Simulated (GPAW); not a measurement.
# Optical response of LiBr

Wanted: where LiBr starts to absorb, how strongly, and its refractive index.

Method: DFT, PBE, plane-wave PAW (GPAW data sets), scalar-relativistic, RPA, optical limit, in GPAW 26.7.0.

## (1) The starting structure

Symmetry: Fm-3m, No. 225, cubic system. Conventional cell: a = 5.501 Å, b = 5.501 Å, c = 5.501 Å, α = 90.00°, β = 90.00°, γ = 90.00°. Nearest to Br lie 6 Li at 2.75 Å. Nearest to Li lie 6 Br at 2.75 Å. Farther neighbours and most contacts between anions are not listed.

Coordinates:

```
Br Li
1.0
     0.00000    2.75065    2.75065
     2.75065    0.00000    2.75065
     2.75065    2.75065    0.00000
Br Li
1 1
Direct
  0.50000 0.50000 0.50000
  0.00000 0.00000 0.00000
```

## (2) Ground state

The self-consistent density comes first; it also tells whether there is a gap, which decides the occupations and the need for a Drude term.

This step: DFT, PBE, plane-wave PAW (GPAW data sets), scalar-relativistic, ground state (GPAW 26.7.0).

gs.py reads:

```python
from ase import Atoms
from ase.dft.bandgap import bandgap
from gpaw import GPAW, PW, FermiDirac

atoms = Atoms(['Br', 'Li'],
              cell=[[0.000000000000, 2.750650000000, 2.750650000000],
                    [2.750650000000, 0.000000000000, 2.750650000000],
                    [2.750650000000, 2.750650000000, 0.000000000000]],
              scaled_positions=[[0.500000000000, 0.500000000000, 0.500000000000],
                                [0.000000000000, 0.000000000000, 0.000000000000]],
              pbc=[True, True, True])
atoms.calc = GPAW(mode=PW(500), xc='PBE', kpts={'size': (7, 7, 7), 'gamma': True},
                  occupations=FermiDirac(0.05), maxiter=150, txt='gs.txt')
print('energy (eV)', atoms.get_potential_energy())
print('Fermi level (eV)', atoms.calc.get_fermi_level())
print('valence electrons', atoms.calc.get_number_of_electrons())
print('gap (eV)', bandgap(atoms.calc, output=None)[0])
print('direct gap (eV)', bandgap(atoms.calc, direct=True, output=None)[0])
atoms.calc.write('gs.gpw')
```

Run with:

```sh
> OMP_NUM_THREADS=1 python gs.py
```

Numbers of over 12 decimals in the logs are rounded to 6 here.

The program printed:

```text
__  _  _
 | _ |_)|_||  |
 |__||  | ||/\| - 26.7.0

Versions:
  Python: 3.12.14
  ASE:    3.29.0
  Numpy:  2.5.5
  Scipy:  1.18.1
  Libxc:  7.0.0

Input parameters:
  mode=PW(ecut=500.0),
  kpts=MonkhorstPack(size=(7, 7, 7), gamma=True),
  maxiter=150,
  occupations=Occupations(name='fermi-dirac', width=0.05, fixmagmom=False),
  xc=XC(name='PBE')

Diagonalizing LCAO Hamiltonian
Converting LCAO to pw mode

                Br

       Li

Atoms  # Å, Bohr magnetons
|   | symbol |        x |        y |        z |    initial magnetic moments |
| 0 |     Br | 2.750650 | 2.750650 | 2.750650 | ( 0.0000,  0.0000,  0.0000) |
| 1 |     Li | 0.000000 | 0.000000 | 0.000000 | ( 0.0000,  0.0000,  0.0000) |

Unit cell  # Å
| periodic |        x |        y |        z |  lengths |    angles |
|      yes | 0.000000 | 2.750650 | 2.750650 | 3.890007 | 60.000000 |
|      yes | 2.750650 | 0.000000 | 2.750650 | 3.890007 | 60.000000 |
|      yes | 2.750650 | 2.750650 | 0.000000 | 3.890007 | 60.000000 |

Number of symmetries: 48
Symmetry operations  # r_c * U_cc + t_c -> r_c
|    | kind |            matrix            |
|  0 |  σ   |  1, 0, 0,  1, 0,-1,  1,-1, 0 |
|  1 |  C2  |  1, 0, 0,  1,-1, 0,  1, 0,-1 |
|  2 |  E   |  1, 0, 0,  0, 1, 0,  0, 0, 1 |
|  3 |  σ   |  1, 0, 0,  0, 0, 1,  0, 1, 0 |
|  4 |  C4  |  1, 0,-1,  1, 0, 0,  1,-1, 0 |
|  5 |  S6  |  1, 0,-1,  1,-1, 0,  1, 0, 0 |
|  6 |  σ   |  1, 0,-1,  0, 1,-1,  0, 0,-1 |
|  7 |  C3  |  1, 0,-1,  0, 0,-1,  0, 1,-1 |
|  8 |  S6  |  1,-1, 0,  1, 0, 0,  1, 0,-1 |
|  9 |  C4  |  1,-1, 0,  1, 0,-1,  1, 0, 0 |
| 10 |  C3  |  1,-1, 0,  0,-1, 1,  0,-1, 0 |
| 11 |  σ   |  1,-1, 0,  0,-1, 0,  0,-1, 1 |
| 12 |  σ   |  0, 1, 0,  1, 0, 0,  0, 0, 1 |
| 13 |  C4  |  0, 1, 0,  0, 1,-1, -1, 1, 0 |
| 14 |  C3  |  0, 1, 0,  0, 0, 1,  1, 0, 0 |
| 15 |  S6  |  0, 1, 0, -1, 1, 0,  0, 1,-1 |
| 16 |  C2  |  0, 1,-1,  1, 0,-1,  0, 0,-1 |
| 17 |  σ   |  0, 1,-1,  0, 1, 0, -1, 1, 0 |
| 18 |  S4  |  0, 1,-1,  0, 0,-1,  1, 0,-1 |
| 19 |  C4  |  0, 1,-1, -1, 1, 0,  0, 1, 0 |
| 20 |  C3  |  0, 0, 1,  1, 0, 0,  0, 1, 0 |
| 21 |  σ   |  0, 0, 1,  0, 1, 0,  1, 0, 0 |
| 22 |  S6  |  0, 0, 1,  0,-1, 1, -1, 0, 1 |
| 23 |  C4  |  0, 0, 1, -1, 0, 1,  0,-1, 1 |
| 24 |  S4  |  0, 0,-1,  1, 0,-1,  0, 1,-1 |
| 25 |  C3  |  0, 0,-1,  0, 1,-1,  1, 0,-1 |
| 26 |  C2  |  0, 0,-1,  0,-1, 0, -1, 0, 0 |
| 27 |  S6  |  0, 0,-1, -1, 0, 0,  0,-1, 0 |
| 28 |  S4  |  0,-1, 1,  1,-1, 0,  0,-1, 0 |
| 29 |  C4  |  0,-1, 1,  0, 0, 1, -1, 0, 1 |
| 30 |  C2  |  0,-1, 1,  0,-1, 0,  1,-1, 0 |
| 31 |  σ   |  0,-1, 1, -1, 0, 1,  0, 0, 1 |
| 32 |  C3  |  0,-1, 0,  1,-1, 0,  0,-1, 1 |
| 33 |  S6  |  0,-1, 0,  0, 0,-1, -1, 0, 0 |
| 34 |  S4  |  0,-1, 0,  0,-1, 1,  1,-1, 0 |
| 35 |  C2  |  0,-1, 0, -1, 0, 0,  0, 0,-1 |
| 36 |  C2  | -1, 1, 0,  0, 1, 0,  0, 1,-1 |
| 37 |  S6  | -1, 1, 0,  0, 1,-1,  0, 1, 0 |
| 38 |  S4  | -1, 1, 0, -1, 0, 1, -1, 0, 0 |
| 39 |  C3  | -1, 1, 0, -1, 0, 0, -1, 0, 1 |
| 40 |  S6  | -1, 0, 1,  0, 0, 1,  0,-1, 1 |
| 41 |  C2  | -1, 0, 1,  0,-1, 1,  0, 0, 1 |
| 42 |  C3  | -1, 0, 1, -1, 1, 0, -1, 0, 0 |
| 43 |  S4  | -1, 0, 1, -1, 0, 0, -1, 1, 0 |
| 44 |  C2  | -1, 0, 0,  0, 0,-1,  0,-1, 0 |
| 45 |  i   | -1, 0, 0,  0,-1, 0,  0, 0,-1 |
| 46 |  σ   | -1, 0, 0, -1, 1, 0, -1, 0, 1 |
| 47 |  C2  | -1, 0, 0, -1, 0, 1, -1, 1, 0 |

BZ-sampling:
  Number of BZ points: 343
  Number of IBZ points: 20

  Monkhorst-Pack size: [7, 7, 7]
  Monkhorst-Pack shift: [0, 0, 0]

K-points  # in reciprocal-cell coordinates
|     |                                coordinates |     weight |
|   0 | (  0.00000000,   0.00000000,   0.00000000) | 0.00291545 |
|   1 | (  0.14285714,   0.14285714,   0.00000000) | 0.01749271 |
|   2 | (  0.14285714,   0.14285714,   0.14285714) | 0.02332362 |
|   3 | (  0.28571429,   0.14285714,   0.14285714) | 0.03498542 |
|   4 | (  0.28571429,   0.28571429,   0.00000000) | 0.01749271 |
|   5 | (  0.28571429,   0.28571429,   0.14285714) | 0.06997085 |
|   6 | (  0.28571429,   0.28571429,   0.28571429) | 0.02332362 |
|   7 | (  0.42857143,  -0.28571429,  -0.28571429) | 0.03498542 |
|   8 | (  0.42857143,   0.28571429,  -0.42857143) | 0.13994169 |
|   9 | (  0.42857143,   0.28571429,  -0.28571429) | 0.06997085 |
| ... |                                            |            |
|  19 | (  0.42857143,   0.42857143,   0.42857143) | 0.02332362 |

Plane wave coefficients: 1067
Cutoff: 500.0 eV

Spin-components: 1 (collinear spins)
Bands:           8
Projectors:      8
Spin-degeneracy: 2
Datatype:        complex128

Parallelization:
  kpt:    1
  domain: 1
  band:   1

Density:
  Valence electrons: 8.0
  Components: 1
  Grid points: [21 21 21]
  Charge: 0.0  # |e|

Potential:
  Grid points: [21 21 21]

species:
  Br:
    name:    Bromine
    id:
    Z:       35.0
    valence: 7
    core:    28
    charge:  0.0  # [|e|]
    compensation charges:
      type: gauss
      rc: 0.35  # [Å]
      lmax: 2
    cutoffs:
      filter: 1.98  # [Å]
      core: 2.38  # [Å]
    projectors
    | kind |    occ | energy [eV] | rcut [Å] |
    |   4s |  2.000 |     -20.121 |    1.111 |
    |   4p |  5.000 |      -7.861 |    1.111 |
    |    s |        |       7.091 |    1.111 |
    |    p |        |      19.351 |    1.111 |
    |    d |        |       0.000 |    1.111 |

    Using partial waves for Br as LCAO basis

  Li:
    name:    Lithium
    id:
    Z:       3.0
    valence: 1
    core:    2
    charge:  0.0  # [|e|]
    compensation charges:
      type: gauss
      rc: 0.33  # [Å]
      lmax: 2
    cutoffs:
      filter: 1.91  # [Å]
      core: 2.55  # [Å]
    projectors
    | kind |    occ | energy [eV] | rcut [Å] |
    |   2s |  1.000 |      -2.874 |    1.058 |
    |   2p |  0.000 |      -1.090 |    1.058 |
    |    s |        |      24.337 |    1.058 |

    Using partial waves for Li as LCAO basis

Reference energy: -71105.035549  # eV

eigensolver:
  PPCG
  Converge bands: occupied
  niter=2

density mixing:
  MSR1-Mixer
  Pratt-step length: 0.05
  Maximum mixing coefficient: 0.75
  Old densities: 10
  SVD Regularization: 0.005
  Good broyden scale: 1.0
  Trust region scale: 1.0
  Backstep threshold: 4.0
  History deletion threshold: 6.0
  Fourier metric: weight=20.0, sigma=0.015

occupation numbers:
  Fermi-Dirac:
    width: 0.0500  # eV

poisson solver:
  ecut: 4000.0  # eV

xc functional:
  name: PBE with 2 nearest neighbor stencil

convergence criteria:
- Maximum [total energy] change in last 3 cyles: 0.0005 eV / valence electron
- Maximum integral of absolute [dens]ity change: 0.0001 electrons / valence electron
- Maximum integral of absolute [eigenst]ate change: 4e-08 eV^2 / valence electron
maximum number of iterations: 150

SCF iterations
|iter     |      energy | eigst |  dens |
|iter:   1||   -6.591220 | -1.23 |       |
|iter:   2||   -6.592414 | -3.20 | -1.34 |
|iter:   3||   -6.605601 | -3.26 | -1.36 |
|iter:   4||   -6.608404 | -4.34 | -1.89 |
|iter:   5||   -6.608556c| -5.41 | -2.62 |
|iter:   6||   -6.608562c| -6.17 | -3.21 |
|iter:   7||   -6.608562c| -8.26c| -4.35c|

Converged in 7 steps
SCF loop duration: 3.277 s (0.468 s/step)
Energy contributions relative to reference atoms: (reference = -71105.035549)

Energy contributions:
  Kinetic:           8.810407
  Coulomb:          -9.041563
  Zero:             -0.015081
  External:          0.000000
  Xc:               -6.362326
  Entropy:          -0.000000
  Spinorbit:         0.000000
  ----------------------------
  Free energy:      -6.608562
  Extrapolated:     -6.608562

dipole moment: (-3.170406, -3.170406, -3.170406)  # |e|*Ang

Fermi level: 3.112
Eigenvalues  # (at kpt = [0.000, 0.000, 0.000])
| band index |      eig [eV] | occ [0-2] |
|          0 |       -12.578 |     2.000 |
|          1 |         0.844 |     2.000 |
|          2 |         0.844 |     2.000 |
|          3 |         0.844 |     2.000 |
|          4 |         5.781 |     0.000 |
|          5 |        13.126 |     0.000 |
|          6 |        13.126 |     0.000 |
|          7 |        13.126 |     0.000 |

Gap: 4.936 eV
Transition (v -> c):
  (s=0, k=0, n=3, [0.00, 0.00, 0.00]) -> (s=0, k=0, n=4, [0.00, 0.00, 0.00])
No difference between direct/indirect transitions

--- standard output ---
energy (eV) -6.608562
Fermi level (eV) 3.111678
valence electrons 8.0
gap (eV) 4.936329
direct gap (eV) 4.936329
```

Run time: 5 s. Hardware: 1 thread of Arm Neoverse V1, shared host; peak memory 0.13 GiB.

This step gave:

* energy: -6.609 eV
* Fermi energy: 3.112 eV
* gap on the k-mesh: 4.936 eV
* direct gap on the mesh: 4.936 eV
* electrons: 8

There is a gap, 4.94 eV on this mesh (points off the mesh can give less), so no carriers' term is needed.

## (3) Bands for the response

The response needs many more empty bands than the density does.

This step: DFT, PBE, plane-wave PAW (GPAW data sets), scalar-relativistic, bands at fixed density (GPAW 26.7.0).

nscf.py reads:

```python
from ase.dft.bandgap import bandgap
from gpaw import GPAW, FermiDirac

calc = GPAW('gs.gpw').fixed_density(kpts={'size': (11, 11, 11), 'gamma': True}, nbands=42, convergence={'bands': 36},
                                    occupations=FermiDirac(0.001), txt='nscf.txt')
print('gap (eV)', bandgap(calc, output=None)[0])
print('direct gap (eV)', bandgap(calc, direct=True, output=None)[0])
print('top band over the Fermi level (eV)', min(calc.get_eigenvalues(kpt=k)[35] for k in range(len(calc.get_ibz_k_points()))) - calc.get_fermi_level())
calc.write('full.gpw', mode='all')
```

Run with:

```sh
> OMP_NUM_THREADS=1 python nscf.py
```

The program printed:

```text
Diagonalizing LCAO Hamiltonian
Converting LCAO to pw mode
convergence criteria:
- Maximum integral of absolute [eigenst]ate change: 4e-08 eV^2 / valence electron
maximum number of iterations: 150

SCF iterations
|iter     |      energy | eigst |  dens |
|iter:   1||             | +3.99 |       |
|iter:   2||             | +2.61 |       |
|iter:   3||             | +1.55 |       |
|iter:   4||             | +0.52 |       |
|iter:   5||             | -0.44 |       |
|iter:   6||             | -1.36 |       |
|iter:   7||             | -2.27 |       |
|iter:   8||             | -3.06 |       |
|iter:   9||             | -3.86 |       |
|iter:  10||             | -4.59 |       |
|iter:  11||             | -5.22 |       |
|iter:  12||             | -5.75 |       |
|iter:  13||             | -6.28 |       |
|iter:  14||             | -6.82 |       |
|iter:  15||             | -7.28 |       |
|iter:  16||             | -7.76c|       |
SCF steps: 16
  __  _  _
 | _ |_)|_||  |
 |__||  | ||/\| - 26.7.0

Versions:
  Python: 3.12.14
  ASE:    3.29.0
  Numpy:  2.5.5
  Scipy:  1.18.1
  Libxc:  7.0.0

Input parameters:
  mode=PW(ecut=500.0),
  convergence={'bands': 36},
  gpts=array([21, 21, 21]),
  kpts=MonkhorstPack(size=(11, 11, 11), gamma=True),
  maxiter=150,
  nbands=42,
  occupations=Occupations(name='fermi-dirac', width=0.001, fixmagmom=False),
  parallel={},
  xc=XC(name='PBE')

--- standard output ---
gap (eV) 4.930098
direct gap (eV) 4.936329
top band over the Fermi level (eV) 41.180360
```

Run time: 82 s. Hardware: 1 thread; peak memory 0.18 GiB.

Read-outs, printed or worked out from the files:

| Property | Result |
| --- | --- |
| gap on the k-mesh | 4.930 eV |

(Part 1 of 2 ends here.)

[Machine, clock and banner lines and Python warnings are left out of the logs.]

[Logs are printed without paths, hosts, clocks, repeated set-up lines and the standing remarks that a program may print on its own settings, such as how far it seeks lower states.]

[Hosts, paths, dates, database ids (printed as entryN), source tags and the programs' standing remarks are cut or masked in the printed files.]
